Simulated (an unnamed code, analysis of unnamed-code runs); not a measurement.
# V_F (0) in a 64-atom cell of KPF6 (R-3), part 2 of 2

Aim: the structure, spin and electronic states of V_F in KPF6 (R-3) with charge 0. The model is a cell of 64 host atoms with 1 F taken out.

unnamed code; plane-wave PAW DFT, PBEsol; relaxation and single points of a defect supercell.

So far: Set-up; Relaxing the atoms, PBEsol.

### 3. Levels and charges at this geometry

Level of this step: plane-wave PAW DFT, PBEsol; single point of a neutral defect supercell on the structure relaxed with PBEsol; PAW set soft_1 (unnamed code).

This run also reports how far each state near the gap is spread, and the spin density at the nuclei.

The input, q0_M1.point/input.yaml:

```yaml
crystal:
  checkpoint: "../q0_M1.relax_smeared.run"
  host: checkpoint
basis:
  ecutwfc: 420
  xc_grid: 2
hamiltonian:
  xc: pbesol
  pseudopotentials: { kind: paw, paw: { folder: soft_1 }, xc_functional: pbe }
kpoints:
  mp_grid: { grid: [1, 1, 1] }
magnetization:
  spin_polarized: true
  initial_magnetization: 1
  spin_locking: { lock_magnetization: hard }
scf:
  occupations: { method: fermi_dirac, width: 0.01 }
  max_iter: 100
output:
  forces: true
  eigenvalues: true
  charged_corrections:
    epsilon: [1.89, 1.89, 1.92]
    static_epsilon: [7.5, 7.5, 5.15]
    defect_position: [0.624432, 0.462419, 0.613665]
  eigenstates: { localisation: true }
  populations: true
  efg: {}
  band_densities: [{ bands: [v1, v1] }, { bands: [c1, c1] }]
  write_density: true
  write_potential: true
  volumetric_format: npy
checkpoint:
  read: "../q0_M1.relax_smeared.run"
  write: "../q0_M1.point.run"
  compress: false
  write_wavefunctions: false
  write_every: 100000
```

On the command line:

```console
> dft run input.yaml --threads 4 --pin off --max-ram 11304MiB --backend cpu --events-out ev --progress --plain --runs-dir out
```

Numbers of over 12 decimals in the logs are rounded to 6 here.

The program printed:

```text
[...]
crystal.checkpoint: the structure is that of <dir>, a `relax` run, at its step 7: its result, under pbesol at a charge of 0 e; 63 atoms read, 0 with a starting moment; crystal.structure_sha256 for this input is
[...]
Crystal: 63 atoms, lattice volume = 870.512 Å³
Basis set: ecut = 420 eV, 16965 PW (Γ), exchange–correlation on 144×144×144 points (8 copies of the dense FFT grid, shifted against one another)
Bands: 284, of which v1, the nominal top of the filled ones, is band 221 counted from 1 (220 counted from 0)
Symmetry: 1 space group operations
[...]
k-points: 1
[...]
Stability of the state it starts from, as read at its close in the collinear treatment: not read negative (Ritz values of 1 − χ₀K, real part plus size of imaginary part, from 1.0 to 1.2, by its mixing steps under no symmetry); [...]
Starting moments: Σ|m| = 1 μB on 63 of 63 sites; this step starts from the density that it was given
[...]
SCF iter   1: F=—  HF=-55714.836319 eV  |F-HF|=—  |Δ(HF+E_count)|=         —  Δρ=1.89e-6 (↑1.84e-6 ↓1.89e-6)  dr2=7.96e-8  dr2_m=2.45e-10  M=1.000 μB ∫|m|=1.036 μB  β_m=0.30  ethr=5.71e-11  ⟨swp⟩=4.5  Hψ=1390  notcnv=0
[...]
SCF iter   2: F=-55714.836319 eV  HF=-55714.836319 eV  |F-HF|=2.20e-8  |Δ(HF+E_count)|=   8.16e-9  Δρ=1.06e-6 (↑1.05e-6 ↓1.06e-6)  dr2=3.31e-8  dr2_m=9.00e-11  M=1.000 μB ∫|m|=1.036 μB  ethr=1.80e-11  ⟨swp⟩=9.5  Hψ=3015  notcnv=0
SCF 1 converged in 2 iterations: F = -55714.836319 eV  dr2 = 3.31e-8
[...]
SCF converged after 2 iterations
[...]
Magnetization: 1.0000 μB (221.0000 up, 220.0000 down)
Absolute magnetization: 1.0403 μB (∫|ρ↑−ρ↓|, with the PAW one-centre terms)
[...]
Per-site moments (μB) at R_I (Å): [(0.000555974, 1.164614), (2.092297671577313e-5, 0.669756), (9.982165274318713e-6, 0.672058), [... 60 left out ...]
Free energy (F): -55714.836319 eV
[...]
Internal energy: -55714.836319 eV  (E = F + TS)
E sigma→0 (E₀):  -55714.836319 eV
Fermi energy:    5.031189 (↑ 5.982030, ↓ 3.134944) eV
[...]
--- Forces (eV/Å), atoms counted from 1 ---
  atom   1  K      0.00105730    -0.00047222     0.00064646
  atom   2  P     -0.00512638     0.00261578     0.00359900
  [... 11 atoms left out ...]
  atom  14  F     -0.00037083     0.00020973    -0.00135536
  [... 17 atoms left out ...]
  atom  32  F     -0.00224155    -0.00053710    -0.00039374
  [... 4 atoms left out ...]
  atom  37  F      0.00069750     0.00052474    -0.00082543
  [... 3 atoms left out ...]
  atom  41  K      0.00086548    -0.00105903    -0.00065222
  [... 2 atoms left out ...]
  atom  44  F      0.00167809     0.00008332     0.00038503
  atom  45  F      0.00072399    -0.00066782    -0.00013392
  [... 5 atoms left out ...]
  atom  51  F      0.00075232     0.00184133    -0.00157479
  [... 4 atoms left out ...]
  atom  56  K      0.00091098    -0.00038021    -0.00048523
  atom  57  P      0.00182388    -0.00029564     0.00257371
  [... 4 atoms left out ...]
  atom  62  F      0.00132359     0.00001726     0.00074387
  [... 1 atom left out ...]
  max |Σ_I F_I| component: 8.33e-5 eV/Å
--- PAW observables at the nuclei: V_zz in 10²¹ V/m², potentials from the cell's mean, atoms counted from 1 ---
  [... 26 lines on atoms farther from the defect left out ...]
  atom  14  F  V_zz =   +16.831790   η = 0.1463   by run symmetry: allowed
            electrostatic potential = -733.728201 V   contact ρ = 3117.805991 e/Å³   contact ρ_s (e/Å³): all electrons +0.813468, valence +1.010489
  [... 34 lines on atoms farther from the defect left out ...]
  atom  32  F  V_zz =   +16.769484   η = 0.1721   by run symmetry: allowed
[...]
atom  37  F  V_zz =   +16.832777   η = 0.1514   by run symmetry: allowed
[...]
atom  41  K  V_zz =    +0.442110   η = 0.3622   by run symmetry: allowed
[...]
atom  44  F  V_zz =   +19.022013   η = 0.0736   by run symmetry: allowed
[...]
atom  45  F  V_zz =   +18.998772   η = 0.0742   by run symmetry: allowed
[...]
atom  51  F  V_zz =   +16.774892   η = 0.1672   by run symmetry: allowed
[...]
atom  56  K  V_zz =    +0.621622   η = 0.2976   by run symmetry: allowed
[...]
atom  57  P  V_zz =    -5.452803   η = 0.0190   by run symmetry: allowed
[...]
atom  62  F  V_zz =   +19.067113   η = 0.0926   by run symmetry: allowed
[...]
--- Band table (eV) ---
[...]
--- Löwdin populations: 63 sites ---
  site symbol       q [e]    m [muB]
     0      K      8.1653     0.0104
     1      P      2.6367     0.0002
  [... 11 atoms left out ...]
    13      F      7.4632     0.0723
  [... 17 atoms left out ...]
    31      F      7.4606     0.0745
  [... 4 atoms left out ...]
    36      F      7.4628     0.0725
  [... 3 atoms left out ...]
    40      K      8.1577     0.0056
  [... 2 atoms left out ...]
    43      F      7.4601     0.0004
    44      F      7.4605     0.0004
  [... 5 atoms left out ...]
    50      F      7.4608     0.0747
  [... 4 atoms left out ...]
    55      K      8.1656     0.0112
    56      P      3.1084     0.6113
  [... 4 atoms left out ...]
    61      F      7.4571     0.0002
  [... 1 atom left out ...]
  spilling = 0.008416 (of n_electrons = 441.000000)
--- Band densities, each state counted as filled ---
  window                                       electrons  max residual (eV)  cut levels
  bands: [v1, v1]                    1.000000 + 1.000000             1.1e-4           0
  bands: [c1, c1]                    1.000000 + 1.000000             4.6e-5           0
```

Wall time 15 s (4 threads of Arm Neoverse V2, shared host); peak memory 1.5 GiB.

From eigenstates.tsv, first k-point; energies on the run's zero. The participation number counts the atoms that a state is spread over, of 63; bands count from 0.

| spin | band | energy (eV) | occupation | participation | largest share on | share |
| --- | --- | --- | --- | --- | --- | --- |
| down | 214 | 0.119 | 1.00 | 31.1 | F35 | 0.06 |
| down | 215 | 0.136 | 1.00 | 26.2 | F40 | 0.08 |
| down | 216 | 0.222 | 1.00 | 25.2 | F13 | 0.05 |
| down | 217 | 0.225 | 1.00 | 25.0 | F4 | 0.06 |
| down | 218 | 0.280 | 1.00 | 11.0 | F32 | 0.15 |
| down | 219 | 0.396 | 1.00 | 38.0 | F51 | 0.05 |
| down | 220 | 5.873 | 0.00 | 4.1 | P57 | 0.44 |
| down | 221 | 7.845 | 0.00 | 59.4 | P57 | 0.03 |
| down | 222 | 9.248 | 0.00 | 28.5 | P18 | 0.10 |
| down | 223 | 9.278 | 0.00 | 27.1 | P49 | 0.08 |
| down | 224 | 9.382 | 0.00 | 18.5 | P2 | 0.16 |
| up | 215 | 0.128 | 1.00 | 32.6 | F40 | 0.05 |
| up | 216 | 0.220 | 1.00 | 25.0 | F13 | 0.06 |
| up | 217 | 0.224 | 1.00 | 28.3 | F59 | 0.05 |
| up | 218 | 0.229 | 1.00 | 19.4 | F32 | 0.10 |
| up | 219 | 0.383 | 1.00 | 45.3 | F13 | 0.03 |
| up | 220 | 4.189 | 1.00 | 3.6 | P57 | 0.47 |
| up | 221 | 7.775 | 0.00 | 60.3 | P18 | 0.02 |
| up | 222 | 9.239 | 0.00 | 30.8 | P18 | 0.09 |
| up | 223 | 9.276 | 0.00 | 27.1 | P49 | 0.08 |
| up | 224 | 9.371 | 0.00 | 19.7 | P2 | 0.15 |
| up | 225 | 9.486 | 0.00 | 36.5 | P42 | 0.10 |

Under PBEsol at the zone centre alone, the highest filled state is spin up, spread over 4 of 63 atoms, and the lowest empty one, 1.68 eV above it, is spin down, spread over 4 of 63 atoms.

Löwdin populations of the atoms near the centre, and their excess over far atoms of the same element, which can also hold differences between inequivalent host sites (the log counts sites from 0):

| atom | distance from the centre (Å) | electrons | excess |
| --- | --- | --- | --- |
| P57 | 1.65 | 3.108 | 0.472 |
| F51 | 2.22 | 7.461 | 0.005 |
| F32 | 2.25 | 7.461 | 0.005 |
| F37 | 2.42 | 7.463 | 0.007 |
| F14 | 2.45 | 7.463 | 0.007 |
| F45 | 2.74 | 7.460 | 0.005 |
| F44 | 2.80 | 7.460 | 0.004 |
| K56 | 2.94 | 8.166 | 0.006 |

The largest moments in the atoms' spheres: P57 0.14, F51 0.08, F32 0.08, F37 0.08, F14 0.08, F23 0.00 μB.

Isotropic hyperfine couplings from the contact spin densities (Fermi contact term with core polarisation, no dipolar part), the largest:

| atom | isotope | distance from the centre (Å) | contact spin density (e/Å³) | A (MHz) |
| --- | --- | --- | --- | --- |
| P57 | 31P | 1.65 | 14.7 | 3933.7 |
| F32 | 19F | 2.25 | 0.843 | 525.4 |
| F51 | 19F | 2.22 | 0.840 | 523.9 |
| F14 | 19F | 2.45 | 0.813 | 507.2 |
| F37 | 19F | 2.42 | 0.811 | 505.4 |
| F23 | 19F | 3.26 | 0.0538 | 33.6 |
| F44 | 19F | 2.80 | 0.0297 | 18.5 |
| F45 | 19F | 2.74 | 0.0275 | 17.1 |
| F52 | 19F | 5.06 | 0.0133 | 8.3 |
| F30 | 19F | 5.00 | 0.0129 | 8.0 |

Spin density in the ac plane at fractional y = 0.462, through the centre, with atoms of F and P within 0.45 Å of it.

Ten even steps from '0' (0.00 e/Å³) to '9' (0.44 e/Å³), each cell a mean:
```
000000000000000000000000000
000000000000000000000000000
000000000000000000000000000
000000000000000000000000000
000000000000000000000000000
000000000000000000000000000
000000000000000000000000000
000000000000000000000000000
000000000000001110000000000
000000000000024421000000000
000000000000049941000000000
000000000000027831000000000
000000000000002210000000000
000000000000000000000000000
000000000000000000000000000
000000000000000000000000000
000000000000000000000000000
000000000000000000000000000
000000000000000000000000000
000000000000000000000000000
000000000000000000000000000
000000000000000000000000000
000000000000000000000000000
000000000000000000000000000
```
Columns run along a (9.7 Å), rows up along c (9.7 Å). Atoms in or near the plane, at fractional coordinates: F at (0.13, 0.12), F at (0.11, 0.62), P at (0.00, 0.00), P at (0.99, 0.50), F at (0.63, 0.10), P at (0.50, 0.99), P at (0.50, 0.50).

Electrostatic potential energy in the ac plane at fractional y = 0.462, through the centre, with atoms of F and P within 0.45 Å of it. With pseudopotentials it is smooth inside the atoms' cores, unlike the true potential.

Values in eV, 13 rows by 16 columns, each cell a mean:
```
-31  -5   7   9   9   7  -4 -32 -33  -6   7   9   9   6  -4 -31
  0   4   9   9   9   3   0  -1  -7  -2   8   9   8   0  -4   1
  9   9   9   9   8   8   8   8   7   8   9   9   8   7   8   8
  9   7   6   8   8   9   9   9   9   9   9   8   8   9   9   9
  2 -31 -29   6   9   9   8   7   7   8   8   9   9   9   8   6
-21 -24 -10   9   9   8   1 -12 -15   1   8   9   9   6  -4 -16
-38  -5   7   9   9   6  -7 -39 -39  -7   7   9   9   6  -9 -40
-11   3   8   9   9   7   0 -15 -14   2   8   9   9   5  -2 -13
  6   8   9   9   8   7   6   6   4   7   9   9   8   5   5   7
  9   9   9   8   8   8   9   9   9   9   9   9   8   8   9   9
  8  -3 -13   5   9   9   9   9   9   3  -5   6   9   9   9   9
 -3 -31 -35   2   9   9   7   3  -1 -28 -37  -1   9   9   6   0
-38 -14   1   9   9   8  -2 -27 -34 -17  -5   8   9   7  -3 -31
```
Columns run along a (9.7 Å; values clipped at the 3rd and 97th percentile), rows up along c (9.7 Å). Atoms in or near the plane, at fractional coordinates: F at (0.13, 0.12), F at (0.11, 0.62), P at (0.00, 0.00), P at (0.99, 0.50), F at (0.63, 0.10), P at (0.50, 0.99), P at (0.50, 0.50).

Valence density in the ac plane at fractional y = 0.462, through the centre, with atoms of F and P within 0.45 Å of it. It is the smooth field of the valence electrons, not physical close to the nuclei.

Ten steps, logarithmic in the rise over the least value, from '_' (0 e/Å³) to '@' (11 e/Å³), each cell a mean:
```
--==--::..______..::--==------==::..________..::--==--
==++==::..______..--------==++++--..______..::========
======::..____..::======--==++++==::______::==++++----
::--::..______..::====--::--====--..______::==++==::::
......__________..::::......::::..________..::::::....
______________________________________________________
__..::--::..__________________________________________
..--**##**--..________________________________________
::**@@@@%%==..______............______________..::....
--**%%@@##--..__..::----::::--::..__________::--==----
==++**++==..____..--==========--::..______..--==++====
--==--::..______..--======--====::..______..::======--
====--..________..::--------==--::..________..----==--
====--::________..::------======::..______..::------==
====--..________::--------==++==--..______..--====----
::--::..________..----::::--==--::________..--==--::::
....____________............::....________..::::::....
______________________________________________________
____..::::..____________________......________________
__::++****==..______________..::==++==::______________
::==%%@@@@++::________......::++%%@@##==..____........
--++%%@@%%++..____..::::::::--**@@@@##==..__..::------
--==****++::______::--====--==++####++::____..--======
--------::________::--====----====--::______..--====--
```
Columns run along a (9.7 Å), rows up along c (9.7 Å). Atoms in or near the plane, at fractional coordinates: F at (0.13, 0.12), F at (0.11, 0.62), P at (0.00, 0.00), P at (0.99, 0.50), F at (0.63, 0.10), P at (0.50, 0.99), P at (0.50, 0.50).

From the caveats of place-levels on the PBEsol run of this state at the zone centre alone, each cut to its opening words:

- charge 0 (1 μB): its only k-point is the zone centre, where a defect's energies can be off by tenths of an eV or more

### 4. Outcome

```json
{
  "charge": "0",
  "total moment": "1.00 μB, locked in the input",
  "energy gained in the first finished relaxation of this state as set up": "1.37 eV, from the randomly displaced start",
  "largest displacement from the ideal sites": "0.20 Å",
  "atoms nearest to the centre": "P 1.65, F 2.22, F 2.25, F 2.42, F 2.45, F 2.74 Å",
  "highest filled state at the first k-point": "spin up, spread over 4 of 63 atoms",
  "lowest empty state at the first k-point": "1.68 eV above it, spin down, spread over 4 of 63 atoms",
  "largest contact hyperfine coupling": "3934 MHz (31P, P57)"
}
```

**Reading.** At charge 0 the cell relaxes by 1.37 eV from its start (a figure that depends in part on that start) in its first finished relaxation; after the last one (PBEsol) atoms stand up to 0.20 Å from the ideal sites; at the first k-point the highest filled state is spread over 4 of 63 atoms and the lowest empty one lies 1.68 eV above it. place-levels (PBEsol) holds charge 0 at 1 μB, and puts (+1/0) at 4.24 eV above the valence top, with a gap of 7.25 eV. The energy fell by 1.368 eV from the randomly displaced start; against the sites as typed, F45 ends farthest off, by 0.20 Å, once the mean shift is taken out. What this leaves open: sampling at the zone centre alone can move energies of charged and open-shell states by tenths of an eV or more in cells of this size; PBEsol makes the gap too small and tends to spread out bound carriers.

[Logs are printed without paths, hosts, clocks, repeated set-up lines and the standing remarks that a program may print on its own settings, such as how far it seeks lower states.]

[Hosts, paths, dates, database ids (printed as entryN), source tags and the programs' standing remarks are cut or masked in the printed files.]

[A defect's name tells the site on which it was built; relaxed atoms can leave that site.]

[For some hosts the program warned that the k-mesh of the response run may be too coarse for force constants and the static dielectric constant; such warnings are not shown here.]
